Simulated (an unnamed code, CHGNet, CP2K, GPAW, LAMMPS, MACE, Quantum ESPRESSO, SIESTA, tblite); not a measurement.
## Free surface of ionic liquid ethylammonium methanesulfonate at 400 K (95 atoms): runs against a plane-wave reference

The cell holds 95 atoms: 15 C, 5 N, 55 H, 5 S and 15 O. Cell: a = 8.964 Å, b = 8.964 Å, c = 21.783 Å, α = 90.0°, β = 90.0°, γ = 90.0°. 5 ethylammonium, 5 methanesulfonate placed at random, at 1.24 g/cm³, as a film with 10 Å of vacuum; overlaps pushed apart, then 10 ps at 440 K with MMFF94 bonds, angles, torsions, charges and radii (Halgren, J. Comput. Chem. 17, 490 (1996)) in harmonic and 12-6 forms; charges of ions scaled by 0.8. Snapshot after 30 ps at 400 K and fixed volume. Vacuum lies along c.

Geometry: as built.

The reference, a calculation:

- method: Kohn-Sham DFT, PBE, PAW, plane waves (unnamed code); cutoff 420 eV, Γ point, fermi-dirac smearing of 0.05 eV; PAW set soft_2
- r.m.s. force component: 1.199 eV/Å
- longest force: 6.798 eV/Å
- gap (highest filled to lowest empty level): 4.432 eV
- SCF cycles: 9
- time: 14 s on 4 threads of Arm Neoverse V2, shared host
- CPU time: 54 s

Q: Estimate the differences from the reference of each run.
- CHGNet r2SCAN potential (CHGNet r2SCAN; 1 thread)
- SIESTA PBE, DZP, shift 0.02 Ry, mesh 500 Ry (SIESTA 5.4.2; 2 MPI ranks)
- MACE MP-0b2 small potential (MACE MP-0b2 small; 1 thread)
- tblite GFN2-xTB (tblite 0.8.0; 1 thread)
- SIESTA PBE, DZP, shift 0.01 Ry, mesh 500 Ry (SIESTA 5.4.2; 2 MPI ranks)
- GPAW PBE, LCAO sz(dzp), h 0.18 Å (GPAW 26.7.0; 1 thread)
- CHGNet 0.3.0 potential (CHGNet 0.3.0; 1 thread)
- QE PBE+D3(BJ), sssp-1.3.0-efficiency, 60/480 Ry (Quantum ESPRESSO 7.5; 4 MPI ranks)
- GPAW PBE, LCAO dzp, h 0.18 Å (GPAW 26.7.0; 1 thread)
- GPAW PBE, LCAO szp(dzp), h 0.18 Å (GPAW 26.7.0; 1 thread)

Differences are against the plane-wave reference, forces as r.m.s. over components; share is that over the reference's r.m.s. force, slope the least-squares factor from reference forces to these. Total energies of different programs have different zeros and aren't compared.

| run | Δ force, r.m.s. (meV/Å) | share (%) | slope | Δ gap (eV) | cores | CPU time | memory (GiB) |
| --- | --- | --- | --- | --- | --- | --- | --- |
| reference | - | - | - | - | 4 | 54 s | 1.6 |
| CHGNet r2SCAN potential | 344 | 28.7 | 0.775 | - | 1 | - | - |
| SIESTA PBE, DZP, shift 0.02 Ry, mesh 500 Ry | 371 | 30.9 | 1.127 | 0.948 | 2 | - | - |
| MACE MP-0b2 small potential | 123 | 10.3 | 0.940 | - | 1 | - | - |
| tblite GFN2-xTB | 311 | 26.0 | 0.828 | - | 1 | - | - |
| SIESTA PBE, DZP, shift 0.01 Ry, mesh 500 Ry | 419 | 34.9 | 1.177 | 0.814 | 2 | - | - |
| GPAW PBE, LCAO sz(dzp), h 0.18 Å (coarse) | 3885 | 324 | 2.512 | -0.299 | 1 | - | - |
| CHGNet 0.3.0 potential | 185 | 15.4 | 0.902 | - | 1 | - | - |
| QE PBE+D3(BJ), sssp-1.3.0-efficiency, 60/480 Ry | 22.8 | 1.90 | 1.008 | -0.0069 | 4 | - | - |
| GPAW PBE, LCAO dzp, h 0.18 Å | 554 | 46.2 | 1.262 | 0.712 | 1 | - | - |
| GPAW PBE, LCAO szp(dzp), h 0.18 Å (coarse) | 1494 | 125 | 1.317 | 0.066 | 1 | - | - |

Rows marked coarse were listed beforehand as settings not expected to be converged; some can still land near the reference.

CPU time is summed over cores on a shared host, where runs went side by side, so it is rough.

The PBE runs in local orbitals, coarse settings apart, differ by 31 % (SIESTA PBE, DZP, shift 0.02 Ry, mesh 500 Ry) to 46 % (GPAW PBE, LCAO dzp, h 0.18 Å); basis, grid and potentials can all enter. Tight binding differs by 26 % (tblite GFN2-xTB); it is another model, with fitted parameters of its own, and the xTB methods hold dispersion. Machine-learned potentials differ by 10 % (MACE MP-0b2 small potential) to 29 % (CHGNet r2SCAN potential); they were trained on other programs' data, some at another functional. Rows with another functional or a dispersion term differ by 1.9 % (QE PBE+D3(BJ), sssp-1.3.0-efficiency, 60/480 Ry), which mixes the change of model with differences of basis and potentials. Periodic xTB results under one method name differ between programs and library versions. With short bonds to hydrogen, sets of potentials differ among themselves by several per cent in forces even at converged cutoffs, so the reference isn't exact here either. Machine-learned potentials mimic data converged in k, so the reference's own k-point error enters their differences. The network of contacts between molecules at the start is that of the classical potential that made the cell, and needn't be the one that DFT or experiment would give. The electronic-structure runs sample only Γ, in a cell whose shortest periodic width is 9 Å.

[Hosts, paths, dates, database ids (printed as entryN), source tags and the programs' standing remarks are cut or masked in the printed files.]

[The MMFF94 radii named for the starting cell were scaled by 0.96; in molecules described by MMFF94, hydrogen bound to N, O or S took a small fixed 12-6 site in their place.]
